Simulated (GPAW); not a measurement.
Entries from a set of simulations; values are calculated unless marked as measured.

```
! title: CaCd2P2 (P-3m1): one start, several treatments of the self-energy
! method: DFT, LDA, plane waves, PAW (and 3 further levels or steps)
! program: GPAW 26.7.0
! settings of one run: cutoff 450 eV, GPAW PAW setups 1.2.1 data release, 3×3×2 k-mesh, nbands 384
! cost: 6 runs, 4.9 min in all on 4 MPI ranks of Arm Neoverse V1, shared host (the runs of this entry)
! notes: The cell and positions come from the Crystallography Open Database and are kept as given unless a step says otherwise. Limits: no spin-orbit coupling. Bands and cutoff are finite, so the gap is not at the basis limit. The miss can reach some tenths of an eV and take either sign; the mesh is an error of its own. The 3×3×2 mesh is coarse for this cell, which bears on the long-range parts of exchange and screening.
! G0W0, Godby-Needs plasmon pole: 1.281 eV
! one-shot HSE06: 1.671 eV
! G0W0, extrapolated in the cutoff: 1.345 eV
! one-shot PBE0: 2.341 eV
! G0W0, full frequency, Hilbert transform: 1.283 eV
! known limits: not at the basis limit; no spin-orbit coupling; coarse k mesh
CELL_PARAMETERS angstrom
4.27700 0.00000 0.00000
-2.13850 3.70399 0.00000
0.00000 0.00000 7.03100
ATOMIC_POSITIONS crystal
Ca 0.00000 0.00000 0.00000
Cd 0.33333 0.66667 0.63690
Cd 0.66667 0.33333 0.36310
P 0.33333 0.66667 0.24050
P 0.66667 0.33333 0.75950
```

[Paths, hosts, dates, memory and timing lines, banners, echoed tables and standing remarks are left out of the program output.]

[Logs are printed without paths, hosts, clocks, repeated set-up lines and the standing remarks that a program may print on its own settings, such as how far it seeks lower states.]

[Runs of the session that timed out or met a known fault of the program may be left out.]

[Hosts, paths, dates, database ids (printed as entryN), source tags and the programs' standing remarks are cut or masked in the printed files.]
